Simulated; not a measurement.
# Charge state 0 of V_N in AlN (F-43m), part 2 of 2

One charge state (0) of a vacancy in AlN (F-43m), run in a cell of 96 host atoms with 1 N taken out.

Plane-wave PAW DFT, r2SCAN; relaxation and single points of a defect supercell.

So far: The structure; Relaxing the atoms, r2SCAN.

### 3. Levels and charges at this geometry

Level of this step: plane-wave PAW DFT, r2SCAN; single point of a neutral defect supercell on the structure relaxed with r2SCAN; PAW set soft_1.

The relaxed structure is kept and the sampling changed to a 2×2×2 shifted mesh. This run also reports how far each state near the gap is spread, and the spin density at the nuclei.

The sampling is now a 2×2×2 shifted mesh.

q0_M1.point/input.yaml reads:

```yaml
crystal:
  checkpoint: "../q0_M1.relax.run"
  host: checkpoint
basis:
  ecutwfc: 500
  xc_grid: 2
hamiltonian:
  xc: r2scan
  pseudopotentials: { kind: paw, paw: { folder: soft_1 } }
kpoints:
  mp_grid: { grid: [2, 2, 2], shift: [0.5, 0.5, 0.5] }
magnetization:
  spin_polarized: true
  initial_magnetization: 1
  spin_locking: { lock_magnetization: hard }
scf:
  occupations: { method: fermi_dirac, width: 0.01 }
  max_iter: 80
output:
  forces: true
  eigenvalues: true
  charged_corrections:
    epsilon: 4.64
    static_epsilon: 8.51
    defect_position: [0.416667, 0.5625, 0.5625]
  eigenstates: { localisation: true }
  populations: true
  efg: {}
checkpoint:
  read: "../q0_M1.relax.run"
  write: "../q0_M1.point.run"
  compress: false
  write_wavefunctions: false
  write_every: 100000
```

Started as:

```
$ dft run input.yaml --threads 4 --pin off --max-ram 15073MiB --backend cpu --events-out ev --progress --plain --runs-dir out
```

Numbers of over 12 decimals in the logs are rounded to 6 here.

What it wrote:

```text
[...]
crystal.checkpoint: the structure is that of <dir>, a `relax` run, at its step 8: its result, under r2scan at a charge of 0 e; 95 atoms read, 0 with a starting moment; crystal.structure_sha256 for this input is
[...]
Crystal: 95 atoms, lattice volume = 1001.070 Å³
Basis set: ecut = 500 eV, 25403 PW (Γ), exchange–correlation on 144×192×192 points (8 copies of the dense FFT grid, shifted against one another)
Bands: 285, of which v1, the nominal top of the filled ones, is band 190 counted from 1 (189 counted from 0)
Symmetry: 1 space group operations
[...]
k-points: 4 of 8 (time reversal used)
[...]
Stability of the state it starts from, as read at its close in the collinear treatment: not read, because the mixer in use, unlike msr1, does not test its closes by its own steps (another_mixer); its run was given moments
Starting moments: Σ|m| = 1 μB on 95 of 95 sites; this step starts from the density that it was given
[...]
SCF iter  10: F=-44173.940791 eV  HF=-44173.940791 eV  |F-HF|=3.35e-10  |Δ(HF+E_count)|=   5.15e-9  Δρ=3.20e-7 (↑3.20e-7 ↓2.92e-7)  dr2=3.40e-9  dr2_τ=1.76e-11  dr2_m=5.13e-11  M=1.000 μB ∫|m|=1.238 μB  ethr=2.19e-12  ⟨swp⟩=3.0  Hψ=4117  notcnv=0
SCF 1 converged in 10 iterations: F = -44173.940791 eV  dr2 = 3.40e-9
[...]
this state was not tested for a lower state beside it, because the mixer in use, unlike msr1, does not test its closes by its own steps (another_mixer; see scf.mixing.algorithm and scf.lower_state_search)
SCF converged after 10 iterations
Magnetization: 1.0000 μB (190.0000 up, 189.0000 down)
Absolute magnetization: 1.2458 μB (∫|ρ↑−ρ↓|, with the PAW one-centre terms)
[...]
Per-site moments (μB) at R_I (Å): [(1.947941387770964e-5, 0.780153), (5.98145814987693e-5, 0.779954), (2.880698021095973e-5, 0.779646), [... 92 left out ...]
Free energy (F): -44173.940791 eV
[...]
Internal energy: -44173.940791 eV  (E = F + TS)
E sigma→0 (E₀):  -44173.940791 eV
Fermi energy:    10.363977 (↑ 10.364004, ↓ 9.052868) eV
[...]
--- Forces (eV/Å), atoms counted from 1 ---
  atom   1  Al     0.01914494    -0.00633056    -0.00187703
  atom   2  N     -0.01639715     0.00439098     0.00191730
  [... 19 atoms left out ...]
  atom  22  N     -0.01260869     0.00430730     0.00384823
  [... 25 atoms left out ...]
  atom  48  N      0.00561125     0.00885093    -0.00646180
  [... 4 atoms left out ...]
  atom  53  Al    -0.00390472     0.00447442     0.00522264
  atom  54  Al     0.00757568    -0.02550545     0.05260318
  atom  55  N     -0.00437255     0.05254353     0.00660402
  [... 3 atoms left out ...]
  atom  59  N      0.00751400    -0.00420370     0.01156945
  atom  60  Al     0.00513460     0.04944120    -0.02548032
  atom  61  N     -0.00110426     0.00812968     0.05198335
  [... 22 atoms left out ...]
  atom  84  Al     0.02283908    -0.02564895    -0.02570067
  atom  85  N     -0.01710284     0.00705795     0.00585486
  [... 10 atoms left out ...]
  max |Σ_I F_I| component: 2.17e-2 eV/Å
--- PAW observables at the nuclei: V_zz in 10²¹ V/m², potentials from the cell's mean, atoms counted from 1 ---
  [... 42 lines on atoms farther from the defect left out ...]
  atom  22  N  V_zz =    +1.338879   η = 0.0206   by run symmetry: allowed
            electrostatic potential = -516.267709 V   contact ρ = 1411.280040 e/Å³   contact ρ_s (e/Å³): all electrons -0.048555, valence -0.051124
  [... 50 lines on atoms farther from the defect left out ...]
  atom  48  N  V_zz =    +1.132836   η = 0.0751   by run symmetry: allowed
[...]
atom  53  Al V_zz =    +2.630870   η = 0.3781   by run symmetry: allowed
[...]
atom  54  Al V_zz =    +2.673559   η = 0.3132   by run symmetry: allowed
[...]
atom  55  N  V_zz =    +0.293351   η = 0.5520   by run symmetry: allowed
[...]
atom  59  N  V_zz =    +1.133677   η = 0.0761   by run symmetry: allowed
[...]
atom  60  Al V_zz =    +2.671832   η = 0.3160   by run symmetry: allowed
[...]
atom  61  N  V_zz =    +0.293799   η = 0.5558   by run symmetry: allowed
[...]
atom  84  Al V_zz =    +2.689840   η = 0.3761   by run symmetry: allowed
[...]
atom  85  N  V_zz =    +1.332620   η = 0.0525   by run symmetry: allowed
[...]
--- Band table (eV; the first three rows and the last of 8) ---
[...]
[... further k-points left out ...]
--- Löwdin populations: 95 sites ---
  site symbol       q [e]    m [muB]
     0     Al      1.8895     0.0002
     1      N      6.0471     0.0001
  [... 19 atoms left out ...]
    21      N      6.0237    -0.0033
  [... 25 atoms left out ...]
    47      N      6.0253    -0.0039
  [... 4 atoms left out ...]
    52     Al      2.1558     0.1387
    53     Al      2.1550     0.1447
    54      N      6.0464     0.0292
  [... 3 atoms left out ...]
    58      N      6.0253    -0.0039
    59     Al      2.1551     0.1448
    60      N      6.0464     0.0292
  [... 22 atoms left out ...]
    83     Al      2.1539     0.1523
    84      N      6.0238    -0.0035
  [... 10 atoms left out ...]
  spilling = 0.008079 (of n_electrons = 379.000000)
```

The job ended after 5.6 min (4 threads of Arm Neoverse V2, shared host; peak memory 7.5 GiB; 21 min of CPU time).

In the SCF lines HF is the Harris–Foulkes energy and dr2 the Hartree energy of the density residual, in eV; the loop may stop once dr2 is under the threshold and the program's other checks hold. Hψ counts applications of the Hamiltonian.

Under r2SCAN at a 2×2×2 shifted mesh the largest force component on this structure is 0.05 eV/Å.

From eigenstates.tsv, first k-point; energies on the run's zero. The participation number counts the atoms that a state is spread over, of 95; bands count from 0.

| spin | band | energy (eV) | occupation | participation | largest share on | share |
| --- | --- | --- | --- | --- | --- | --- |
| down | 183 | 6.374 | 1.00 | 50.5 | N75 | 0.04 |
| down | 184 | 6.411 | 1.00 | 53.5 | N16 | 0.03 |
| down | 185 | 6.475 | 1.00 | 52.1 | N71 | 0.03 |
| down | 186 | 6.539 | 1.00 | 54.9 | N34 | 0.03 |
| down | 187 | 6.580 | 1.00 | 48.8 | N87 | 0.03 |
| down | 188 | 7.167 | 1.00 | 12.4 | Al53 | 0.14 |
| down | 189 | 10.876 | 0.00 | 75.2 | Al84 | 0.04 |
| down | 190 | 11.225 | 0.00 | 26.5 | Al84 | 0.12 |
| down | 191 | 11.287 | 0.00 | 17.7 | Al53 | 0.16 |
| down | 192 | 11.369 | 0.00 | 15.6 | Al54 | 0.14 |
| down | 193 | 11.697 | 0.00 | 82.6 | Al54 | 0.03 |
| up | 184 | 6.403 | 1.00 | 53.3 | N16 | 0.03 |
| up | 185 | 6.466 | 1.00 | 52.1 | N71 | 0.03 |
| up | 186 | 6.533 | 1.00 | 53.7 | N34 | 0.03 |
| up | 187 | 6.575 | 1.00 | 47.9 | N87 | 0.03 |
| up | 188 | 6.927 | 1.00 | 15.1 | Al53 | 0.12 |
| up | 189 | 9.911 | 1.00 | 13.1 | Al84 | 0.13 |
| up | 190 | 10.772 | 0.00 | 76.8 | Al53 | 0.04 |
| up | 191 | 11.326 | 0.00 | 16.5 | Al53 | 0.14 |
| up | 192 | 11.433 | 0.00 | 17.9 | Al54 | 0.13 |
| up | 193 | 11.708 | 0.00 | 76.2 | Al54 | 0.04 |
| up | 194 | 11.721 | 0.00 | 83.8 | Al60 | 0.03 |

Under r2SCAN at the first k-point of a 2×2×2 shifted mesh, the highest filled state is spin up, spread over 13 of 95 atoms, and the lowest empty one, 0.86 eV above it, is spin up, spread over 77 of 95 atoms.

Valence electrons by atom (Löwdin), nearest atoms first, with the excess over far atoms of the same element, which can also hold differences between inequivalent host sites (the log counts sites from 0):

| atom | distance from the centre (Å) | electrons | excess |
| --- | --- | --- | --- |
| Al60 | 1.88 | 2.155 | 0.265 |
| Al53 | 1.89 | 2.156 | 0.266 |
| Al54 | 1.89 | 2.155 | 0.265 |
| Al84 | 1.89 | 2.154 | 0.264 |
| N59 | 3.03 | 6.025 | -0.021 |
| N48 | 3.03 | 6.025 | -0.021 |
| N85 | 3.03 | 6.024 | -0.023 |
| N22 | 3.05 | 6.024 | -0.023 |

The atoms' spheres hold 0.31 of the 1 μB, none over 0.03 μB.

Isotropic hyperfine couplings from the contact spin densities (Fermi contact term with core polarisation, no dipolar part), the largest:

| atom | isotope | distance from the centre (Å) | contact spin density (e/Å³) | A (MHz) |
| --- | --- | --- | --- | --- |
| Al84 | 27Al | 1.89 | 0.923 | 159.5 |
| Al60 | 27Al | 1.88 | 0.868 | 149.9 |
| Al54 | 27Al | 1.89 | 0.866 | 149.6 |
| Al53 | 27Al | 1.89 | 0.781 | 135.0 |
| N83 | 14N | 3.12 | 0.311 | 14.9 |
| N77 | 14N | 3.13 | 0.310 | 14.9 |
| N30 | 14N | 3.13 | 0.303 | 14.5 |
| N24 | 14N | 3.13 | 0.303 | 14.5 |
| N52 | 14N | 3.12 | 0.300 | 14.3 |
| N46 | 14N | 3.12 | 0.300 | 14.3 |

From the caveats of place-levels on the r2SCAN run of this state at a 2×2×2 shifted mesh, each cut to its opening words:

- charge 0 (1 μB): flagged: stability check not made

### 4. Summary of results

```yaml
charge: 0
total_moment: 1.00 μB, locked in the input
energy_gained_in_the_first_finished_relaxation_of_this_state_as_set_up: 2.78 eV, from the randomly displaced start
largest_displacement_from_the_ideal_sites: 0.10 Å
atoms_nearest_to_the_centre: Al 1.88, Al 1.89, Al 1.89, Al 1.89, N 3.03, N 3.03, N 3.03, N 3.05 Å
highest_filled_state_at_the_first_k_point: spin up, spread over 13 of 95 atoms
lowest_empty_state_at_the_first_k_point: 0.86 eV above it, spin up, spread over 77 of 95 atoms
largest_contact_hyperfine_coupling: 160 MHz (27Al, Al84)
```

**Reading.** At charge 0 the cell relaxes by 2.78 eV from its start (a figure that depends in part on that start) in its first finished relaxation; after the last one (r2SCAN) atoms stand up to 0.10 Å from the ideal sites; at the first k-point the highest filled state is spread over 13 of 95 atoms and the lowest empty one lies 0.86 eV above it. place-levels (r2SCAN) holds charge 0 at 1 μB, and puts (+1/0) at 3.58 eV and (0/−1) at 4.19 eV above the valence top, with a gap of 3.93 eV. The energy fell by 2.776 eV from the randomly displaced start; against the sites as typed, Al84 ends farthest off, by 0.10 Å, once the mean shift is taken out. Limits: r2SCAN makes the gap too small and tends to spread out bound carriers.

[Logs are printed without paths, hosts, clocks, repeated set-up lines and the standing remarks that a program may print on its own settings, such as how far it seeks lower states.]

[Hosts, paths, dates, database ids (printed as entryN), source tags and the programs' standing remarks are cut or masked in the printed files.]

[A defect's name tells the site on which it was built; relaxed atoms can leave that site.]

[For some hosts the program warned that the k-mesh of the response run may be too coarse for force constants and the static dielectric constant; such warnings are not shown here.]
